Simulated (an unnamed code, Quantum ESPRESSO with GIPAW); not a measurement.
# Solid-state NMR of GeF2 by GIPAW

Wanted: NMR shieldings and quadrupolar couplings for each site of GeF2.

Method: DFT, PBEsol, plane-wave PAW (pslibrary 1.0.0 recipes), scalar-relativistic, GIPAW; a patched development version of the program, in Quantum ESPRESSO with GIPAW 8.0dev (patched build).

### 1. The structure

The structure is orthorhombic, space group P2_12_12_1 (No. 19). Conventional cell: a = 4.682 Å, b = 5.158 Å, c = 8.312 Å, α = 90.00°, β = 90.00°, γ = 90.00°. Nearest to Ge lie 4 F at 1.88 to 2.25 Å. Nearest to F lie 2 Ge at 1.89 to 2.22 Å. Nearest to F lie 2 Ge at 1.88 to 2.25 Å. Farther neighbours and most contacts between anions are not listed.

The cell is an entry of the Crystallography Open Database; it need not be the form that is stable at ambient conditions.

This structure had its atoms relaxed beforehand (DFT, PBEsol, plane-wave PAW (pslibrary 1.0.0 recipes), Quantum ESPRESSO with GIPAW), starting from the database entry, since shieldings follow bond lengths closely.

### 2. The SCF step

The shielding is a linear response of the occupied states, which this run provides. It is converged far beyond what an energy needs, since the response uses the wavefunctions themselves. No empty states are asked for: the response is solved without them. The mesh has a spacing of 0.38 Å⁻¹ at most. The PAW files were made with ld1.x from the pslibrary 1.0.0 recipes, with GIPAW reconstruction switched on (the recipe of F slightly mended, as the packaged one fails to give a sound file).

Input file run_scf.py:

```python
from ase import Atoms
from ase.calculators.espresso import Espresso, EspressoProfile

atoms = Atoms(
    ['Ge', 'Ge', 'Ge', 'Ge', 'F', 'F', 'F', 'F', 'F', 'F', 'F', 'F'],
    cell=[
        [4.68200000, 0.00000000, 0.00000000],
        [0.00000000, 5.15800000, 0.00000000],
        [0.00000000, 0.00000000, 8.31200000],
    ],
    scaled_positions=[
        [0.76453947, 0.52662280, 0.37615521],
        [0.73546053, 0.47337720, 0.87615521],
        [0.26453947, 0.97337720, 0.62384479],
        [0.23546053, 0.02662280, 0.12384479],
        [0.90627383, 0.75631963, 0.21826777],
        [0.59372617, 0.24368037, 0.71826777],
        [0.40627383, 0.74368037, 0.78173223],
        [0.09372617, 0.25631963, 0.28173223],
        [0.04836619, 0.61791505, 0.52624723],
        [0.45163381, 0.38208495, 0.02624723],
        [0.54836619, 0.88208495, 0.47375277],
        [0.95163381, 0.11791505, 0.97375277],
    ],
    pbc=True,
)
atoms.calc = Espresso(
    profile=EspressoProfile(command='mpirun -np 4 pw.x -nk 4', pseudo_dir='./'),
    pseudopotentials={
        'Ge': 'Ge.pbesol-dn-kjpaw_psl.1.0.0-gipaw.UPF',
        'F': 'F.pbesol-n-kjpaw_psl.1.0.0-gipaw.UPF',
    },
    input_data={
        'control': {'calculation': 'scf', 'prefix': 'x', 'outdir': './tmp/'},
        'system': {'ecutwfc': 55, 'ecutrho': 330, 'nbnd': 56},
        'electrons': {'conv_thr': 1.0e-10, 'mixing_beta': 0.7, 'electron_maxstep': 100},
    },
    kpts=(4, 4, 2),
    koffset=(1, 1, 1),
)
print('energy', atoms.get_potential_energy(), 'eV')
```

ASE writes espresso.pwi from it and starts pw.x, whose log goes to espresso.pwo.

Input file espresso.pwi:

```
&CONTROL
   calculation      = 'scf'
   outdir           = './tmp/'
   prefix           = 'x'
   pseudo_dir       = './'
/
&SYSTEM
   nbnd             = 56
   ecutwfc          = 55
   ecutrho          = 330
   ntyp             = 2
   nat              = 12
   ibrav            = 0
/
&ELECTRONS
   electron_maxstep = 100
   conv_thr         = 1e-10
   mixing_beta      = 0.7
/
&IONS
/
&CELL
/
&FCP
/
&RISM
/
ATOMIC_SPECIES
Ge 72.63 Ge.pbesol-dn-kjpaw_psl.1.0.0-gipaw.UPF
F 18.998403163 F.pbesol-n-kjpaw_psl.1.0.0-gipaw.UPF

K_POINTS automatic
4 4 2  1 1 1

CELL_PARAMETERS angstrom
4.68200000000000 0.00000000000000 0.00000000000000
0.00000000000000 5.15800000000000 0.00000000000000
0.00000000000000 0.00000000000000 8.31200000000000

ATOMIC_POSITIONS angstrom
Ge 3.5795737985 2.7163204024 3.1266021055  
Ge 3.4434262015 2.4416795976 7.2826021055  
Ge 1.2385737985 5.0206795976 5.1853978945  
Ge 1.1024262015 0.1373204024 1.0293978945  
F 4.2431740721 3.9010966515 1.8142417042  
F 2.7798259279 1.2569033485 5.9702417042  
F 1.9021740721 3.8359033485 6.4977582958  
F 0.4388259279 1.3220966515 2.3417582958  
F 0.2264505016 3.1872058279 4.3741669758  
F 2.1145494984 1.9707941721 0.2181669758  
F 2.5674505016 4.5497941721 3.9378330242  
F 4.4555494984 0.6082058279 8.0938330242
```

Run with:

```bash
$ python run_scf.py
```

What it wrote:

```text
Warning: card &CELL ignored
Warning: card &FCP ignored
Warning: card &RISM ignored

     using ibrav=0 with symmetry is DISCOURAGED, use correct ibrav instead

     bravais-lattice index     =            0
     lattice parameter (alat)  =       8.8477  a.u.
     unit-cell volume          =    1354.6119 (a.u.)^3
     number of atoms/cell      =           12
     number of atomic types    =            2
     number of electrons       =       112.00
     number of Kohn-Sham states=           56
     kinetic-energy cutoff     =      55.0000  Ry
     charge density cutoff     =     330.0000  Ry
     scf convergence threshold =      1.0E-10
     mixing beta               =       0.7000
     number of iterations used =            8  plain     mixing
     Exchange-correlation= SLA-PW-PSX-PSC
                           (   1   4  10   8   0   0   0)
[...]
Ge               14.00    72.63000     Ge( 1.00)
     F                 7.00    18.99840     F ( 1.00)

      4 Sym. Ops. (no inversion) found ( 3 have fractional translation)
[...]
number of k points=     4
[...]
Dense  grid:   137129 G-vectors     FFT dimensions: (  54,  60,  96)

     Smooth grid:    74625 G-vectors     FFT dimensions: (  48,  48,  80)

     Check: negative core charge=   -0.000002

     Initial potential from superposition of free atoms

     starting charge     111.9972, renormalised to     112.0000
     Starting wfcs are   68 randomized atomic wfcs

     Self-consistent Calculation

     iteration #  1     ecut=    55.00 Ry     beta= 0.70
     Davidson diagonalization with overlap
     ethr =  1.00E-02,  avg # of iterations =  2.0

     total energy              =   -1720.02479083 Ry
     estimated scf accuracy    <       1.40327871 Ry

     iteration #  2     ecut=    55.00 Ry     beta= 0.70
     Davidson diagonalization with overlap
     ethr =  1.25E-03,  avg # of iterations =  3.0

     total energy              =   -1720.35794975 Ry
     estimated scf accuracy    <       1.98358407 Ry

     iteration #  3     ecut=    55.00 Ry     beta= 0.70
     Davidson diagonalization with overlap
     ethr =  1.25E-03,  avg # of iterations =  2.0

     total energy              =   -1720.71914151 Ry
     estimated scf accuracy    <       0.01194165 Ry

[...]
total energy              =   -1720.73267954 Ry
[...]
iteration # 12     ecut=    55.00 Ry     beta= 0.70
     Davidson diagonalization with overlap
     ethr =  6.25E-13,  avg # of iterations =  5.0

     total energy              =   -1720.73267954 Ry
     estimated scf accuracy    <          3.3E-10 Ry

     iteration # 13     ecut=    55.00 Ry     beta= 0.70
     Davidson diagonalization with overlap
     ethr =  2.91E-13,  avg # of iterations =  3.0

     End of self-consistent calculation
     [one-electron energies left out]

!    total energy              =   -1720.73267954 Ry
     total all-electron energy =    -18373.900280 Ry
     estimated scf accuracy    <          3.1E-11 Ry

     The total energy is the sum of the following terms:
     one-electron contribution =    -853.70882058 Ry
     hartree contribution      =     496.17332691 Ry
     xc contribution           =    -230.27189895 Ry
     ewald contribution        =    -590.99079519 Ry
     one-center paw contrib.   =    -541.93449174 Ry

     convergence has been achieved in  13 iterations
[...]
JOB DONE.
```

It took 26 s on 4 MPI ranks of Arm Neoverse V2, shared host; peak memory 1.1 GiB.

It converged in 13 cycles to an estimated accuracy of 3e-11 Ry, on 4 irreducible k-points.

### 3. Magnetic response

A uniform field breaks periodicity, so gipaw.x applies it as a wave of small q and takes the limit. It solves for the first-order states, builds the induced current and gets the field at each nucleus by Biot–Savart; the PAW spheres add what the smooth waves miss near the nuclei. pawproj makes the reconstruction use the PAW data sets' own projectors.

Input file nmr.in:

```
&inputgipaw
  job = 'nmr'
  prefix = 'x'
  tmp_dir = './tmp/'
  restart_mode = 'from_scratch'
  verbosity = 'low'
  q_gipaw = 0.01
  spline_ps = .true.
  conv_threshold = 1.0d-11
  use_nmr_macroscopic_shape = .false.
  pawproj(1) = .true.
  pawproj(2) = .true.
/
```

Run with:

```bash
$ mpirun -np 4 gipaw.x -in nmr.in > nmr.out
```

What it wrote:

```text
[banner, memory and clock lines left out]
[a note of our patched build left out]

     Parallelizing q-star over 1 images

     IMPORTANT: XC functional enforced from input :
     Exchange-correlation= PBESOL
                           (   1   4  10   8   0   0   0)
     Any further DFT definition will be discarded
     Please, verify this is what you really want

     Check: negative core charge=   -0.000002
[...]
alpha_pv=     47.2947 eV

     spline_ps is .false., expect some extrapolation errors

     q-space interpolation up to    66.00 Rydberg

     GIPAW job: nmr
     NMR macroscopic correction: no
[...]
Computing the magnetic susceptibility     isolve=0    ethr=  0.1000E-10
     Starting from scratch
     k-point #    1 of     4      pool #  1    cpu time:       1.1
[...]
End of magnetic susceptibility calculation

     f-sum rule (1st term):
           -70.8643          0.0000          0.0000
             0.0000        -70.8681          0.0000
             0.0000          0.0000        -70.8798

     f-sum rule (2nd term):
            -2.9500          0.0000          0.0000
             0.0000         -2.9467          0.0000
             0.0000          0.0000         -2.9368

     f-sum rule (should be   -73.7944):
           -73.8144          0.0000          0.0000
             0.0000        -73.8147          0.0000
             0.0000          0.0000        -73.8166

[... susceptibilities left out ...]
     Contributions to the NMR chemical shifts: -------------------------------

     Macroscopic shape contribution in ppm:                    0.00
             0.0000          0.0000          0.0000
             0.0000          0.0000          0.0000
             0.0000          0.0000          0.0000

     Core contribution in ppm:

     Atom  1  Ge  pos: (  0.764539  0.580162  0.667792)  core sigma:        2450.56
     Atom  2  Ge  pos: (  0.735461  0.521504  1.555447)  core sigma:        2450.56
     Atom  3  Ge  pos: (  0.264539  1.072337  1.107518)  core sigma:        2450.56
     Atom  4  Ge  pos: (  0.235461  0.029329  0.219863)  core sigma:        2450.56
     Atom  5  F   pos: (  0.906274  0.833212  0.387493)  core sigma:         305.83
     Atom  6  F   pos: (  0.593726  0.268454  1.275148)  core sigma:         305.83
     Atom  7  F   pos: (  0.406274  0.819287  1.387817)  core sigma:         305.83
     Atom  8  F   pos: (  0.093726  0.282379  0.500162)  core sigma:         305.83
     Atom  9  F   pos: (  0.048366  0.680736  0.934252)  core sigma:         305.83
     Atom 10  F   pos: (  0.451634  0.420930  0.046597)  core sigma:         305.83
     Atom 11  F   pos: (  0.548366  0.971763  0.841058)  core sigma:         305.83
     Atom 12  F   pos: (  0.951634  0.129903  1.728713)  core sigma:         305.83

     Bare contribution in ppm:

     Atom  1  Ge  pos: (  0.764539  0.580162  0.667792)  bare sigma:          30.78
[...]
Atom  2  Ge  pos: (  0.735461  0.521504  1.555447)  bare sigma:          30.78
[...]
Atom  3  Ge  pos: (  0.264539  1.072337  1.107518)  bare sigma:          30.78
[...]
Atom  4  Ge  pos: (  0.235461  0.029329  0.219863)  bare sigma:          30.78
[...]
Atom  5  F   pos: (  0.906274  0.833212  0.387493)  bare sigma:          64.00
[...]
Atom  6  F   pos: (  0.593726  0.268454  1.275148)  bare sigma:          64.00
[...]
Atom  7  F   pos: (  0.406274  0.819287  1.387817)  bare sigma:          64.00
[...]
Atom  8  F   pos: (  0.093726  0.282379  0.500162)  bare sigma:          64.00
[...]
Atom  9  F   pos: (  0.048366  0.680736  0.934252)  bare sigma:          63.42
[...]
Atom 10  F   pos: (  0.451634  0.420930  0.046597)  bare sigma:          63.42
[...]
Atom 11  F   pos: (  0.548366  0.971763  0.841058)  bare sigma:          63.42
[...]
Atom 12  F   pos: (  0.951634  0.129903  1.728713)  bare sigma:          63.42
[...]
Diamagnetic contribution in ppm:

     Atom  1  Ge  pos: (  0.764539  0.580162  0.667792)  dia sigma:         281.38
[...]
Atom  2  Ge  pos: (  0.735461  0.521504  1.555447)  dia sigma:         281.38
[...]
Atom  3  Ge  pos: (  0.264539  1.072337  1.107518)  dia sigma:         281.38
[...]
Atom  4  Ge  pos: (  0.235461  0.029329  0.219863)  dia sigma:         281.38
[...]
Atom  5  F   pos: (  0.906274  0.833212  0.387493)  dia sigma:          42.70
[...]
Atom  6  F   pos: (  0.593726  0.268454  1.275148)  dia sigma:          42.70
[...]
Atom  7  F   pos: (  0.406274  0.819287  1.387817)  dia sigma:          42.70
[...]
Atom  8  F   pos: (  0.093726  0.282379  0.500162)  dia sigma:          42.70
[...]
Atom  9  F   pos: (  0.048366  0.680736  0.934252)  dia sigma:          42.69
[...]
Atom 10  F   pos: (  0.451634  0.420930  0.046597)  dia sigma:          42.69
[...]
Atom 11  F   pos: (  0.548366  0.971763  0.841058)  dia sigma:          42.69
[...]
Atom 12  F   pos: (  0.951634  0.129903  1.728713)  dia sigma:          42.69
[...]
Paramagnetic contribution in ppm:

     Atom  1  Ge  pos: (  0.764539  0.580162  0.667792)  para sigma:         197.00
[...]
Atom  2  Ge  pos: (  0.735461  0.521504  1.555447)  para sigma:         197.00
[...]
Atom  3  Ge  pos: (  0.264539  1.072337  1.107518)  para sigma:         197.00
[...]
Atom  4  Ge  pos: (  0.235461  0.029329  0.219863)  para sigma:         197.00
[...]
Atom  5  F   pos: (  0.906274  0.833212  0.387493)  para sigma:          59.84
[...]
Atom  6  F   pos: (  0.593726  0.268454  1.275148)  para sigma:          59.84
[...]
Atom  7  F   pos: (  0.406274  0.819287  1.387817)  para sigma:          59.84
[...]
Atom  8  F   pos: (  0.093726  0.282379  0.500162)  para sigma:          59.84
[...]
Atom  9  F   pos: (  0.048366  0.680736  0.934252)  para sigma:          58.29
[...]
Atom 10  F   pos: (  0.451634  0.420930  0.046597)  para sigma:          58.29
[...]
Atom 11  F   pos: (  0.548366  0.971763  0.841058)  para sigma:          58.29
[...]
Atom 12  F   pos: (  0.951634  0.129903  1.728713)  para sigma:          58.29
[...]
Paramagnetic US occ-occ contribution in ppm:

     Atom  1  Ge  pos: (  0.764539  0.580162  0.667792)  para_oo sigma:          -7.57
[...]
Atom  2  Ge  pos: (  0.735461  0.521504  1.555447)  para_oo sigma:          -7.57
[...]
Atom  3  Ge  pos: (  0.264539  1.072337  1.107518)  para_oo sigma:          -7.57
[...]
Atom  4  Ge  pos: (  0.235461  0.029329  0.219863)  para_oo sigma:          -7.57
[...]
Atom  5  F   pos: (  0.906274  0.833212  0.387493)  para_oo sigma:          -0.23
[...]
Atom  6  F   pos: (  0.593726  0.268454  1.275148)  para_oo sigma:          -0.23
[...]
Atom  7  F   pos: (  0.406274  0.819287  1.387817)  para_oo sigma:          -0.23
[...]
Atom  8  F   pos: (  0.093726  0.282379  0.500162)  para_oo sigma:          -0.23
[...]
Atom  9  F   pos: (  0.048366  0.680736  0.934252)  para_oo sigma:          -0.24
[...]
Atom 10  F   pos: (  0.451634  0.420930  0.046597)  para_oo sigma:          -0.24
[...]
Atom 11  F   pos: (  0.548366  0.971763  0.841058)  para_oo sigma:          -0.24
[...]
Atom 12  F   pos: (  0.951634  0.129903  1.728713)  para_oo sigma:          -0.24
[...]
Paramagnetic US L_R Q_R contribution in ppm:

     Atom  1  Ge  pos: (  0.764539  0.580162  0.667792)  para_lq sigma:       -1277.31
[...]
Atom  2  Ge  pos: (  0.735461  0.521504  1.555447)  para_lq sigma:       -1277.31
[...]
Atom  3  Ge  pos: (  0.264539  1.072337  1.107518)  para_lq sigma:       -1277.31
[...]
Atom  4  Ge  pos: (  0.235461  0.029329  0.219863)  para_lq sigma:       -1277.31
[...]
Atom  5  F   pos: (  0.906274  0.833212  0.387493)  para_lq sigma:        -326.52
[...]
Atom  6  F   pos: (  0.593726  0.268454  1.275148)  para_lq sigma:        -326.52
[...]
Atom  7  F   pos: (  0.406274  0.819287  1.387817)  para_lq sigma:        -326.52
[...]
Atom  8  F   pos: (  0.093726  0.282379  0.500162)  para_lq sigma:        -326.52
[...]
Atom  9  F   pos: (  0.048366  0.680736  0.934252)  para_lq sigma:        -326.84
[...]
Atom 10  F   pos: (  0.451634  0.420930  0.046597)  para_lq sigma:        -326.84
[...]
Atom 11  F   pos: (  0.548366  0.971763  0.841058)  para_lq sigma:        -326.84
[...]
Atom 12  F   pos: (  0.951634  0.129903  1.728713)  para_lq sigma:        -326.84
[...]
Total NMR chemical shifts in ppm: ---------------------------------------
     (adopting the Simpson convention for anisotropy and asymmetry)-----------

     Atom  1  Ge  pos: (  0.764539  0.580162  0.667792)  Total sigma:        1674.85
          1765.0602        207.2077         30.4139
           214.7107       1670.3957        -41.9072
            33.9414        -36.1991       1589.0804

     Ge      1    anisotropy:    388.63    eta:    0.5165
[...]
Atom  2  Ge  pos: (  0.735461  0.521504  1.555447)  Total sigma:        1674.85
[... its tensor is left out ...]
     Atom  3  Ge  pos: (  0.264539  1.072337  1.107518)  Total sigma:        1674.85
[... its tensor is left out ...]
     Atom  4  Ge  pos: (  0.235461  0.029329  0.219863)  Total sigma:        1674.85
[... its tensor is left out ...]
     Atom  5  F   pos: (  0.906274  0.833212  0.387493)  Total sigma:         145.62
           140.7186         89.0754        -76.9451
            89.6562        160.7613        -89.9413
           -81.5792        -92.6415        135.3670

     F       5    anisotropy:    261.39    eta:    0.0316
[...]
Atom  6  F   pos: (  0.593726  0.268454  1.275148)  Total sigma:         145.62
[... its tensor is left out ...]
     Atom  7  F   pos: (  0.406274  0.819287  1.387817)  Total sigma:         145.62
[... its tensor is left out ...]
     Atom  8  F   pos: (  0.093726  0.282379  0.500162)  Total sigma:         145.62
[... its tensor is left out ...]
     Atom  9  F   pos: (  0.048366  0.680736  0.934252)  Total sigma:         143.14
           157.6436         67.3895         87.1618
            72.3038        139.5867         67.1089
            87.5439         68.6342        132.1933

     F       9    anisotropy:    226.79    eta:    0.1579
[...]
Atom 10  F   pos: (  0.451634  0.420930  0.046597)  Total sigma:         143.14
[... its tensor is left out ...]
     Atom 11  F   pos: (  0.548366  0.971763  0.841058)  Total sigma:         143.14
[... its tensor is left out ...]
     Atom 12  F   pos: (  0.951634  0.129903  1.728713)  Total sigma:         143.14
[... its tensor is left out ...]
```

Wall time 4.5 min (4 MPI ranks); peak memory 0.62 GiB; 18 min of CPU time.

The f-sum rule is met to 0.022 of 73.8 (0.03 %). Converged shieldings require that this miss be small, but a small miss does not prove them.

From the symmetric part of each tensor, with principal values σ11 ≤ σ22 ≤ σ33: σ_iso is their mean, the span is σ33 − σ11 and the skew 3(σ_iso − σ22)/span. (gipaw.x prints an anisotropy in another convention.)

| site | atom no. | atoms in cell | σ_iso (ppm) | span (ppm) | skew |
| --- | --- | --- | --- | --- | --- |
| Ge | 1 | 4 | 1675 | 456 | 0.41 |
| F(1) | 5 | 4 | 145.6 | 264.1 | 0.96 |
| F(2) | 9 | 4 | 143.1 | 238.7 | 0.80 |

The macroscopic shape term is switched off. For a spherical sample the valence susceptibility of this run would add about 6 ppm to every site, a rough estimate, since the susceptibility converges slowly and lacks part of the PAW terms. Differences within the crystal don't depend on it, but shieldings of different compounds can't be compared to better than a few ppm without it.

In this run the largest span is that of Ge (site symmetry 1), with principal values 1478, 1612 and 1934 ppm.

How the isotropic values are made up (ppm). The core part is that of the free atom's core; bare is the current of the smooth valence states; the last two are what the PAW spheres add to the diamagnetic and the paramagnetic current:

| site | core | bare | reconstruction, dia | reconstruction, para |
| --- | --- | --- | --- | --- |
| Ge | 2450.6 | 30.8 | 281.4 | -1087.9 |
| F(1) | 305.8 | 64.0 | 42.7 | -266.9 |
| F(2) | 305.8 | 63.4 | 42.7 | -268.8 |

(Part 1 of 2 ends here.)

[Banner, clock, file and message-heading lines were taken out of the pw.x and gipaw.x logs.]

[Logs are printed without paths, hosts, clocks, repeated set-up lines and the standing remarks that a program may print on its own settings, such as how far it seeks lower states.]

[Hosts, paths, dates, database ids (printed as entryN), source tags and the programs' standing remarks are cut or masked in the printed files.]

[Where no reference line passes its bar on scatter, no shift is given, so a measured shift of this compound may stand uncompared.]
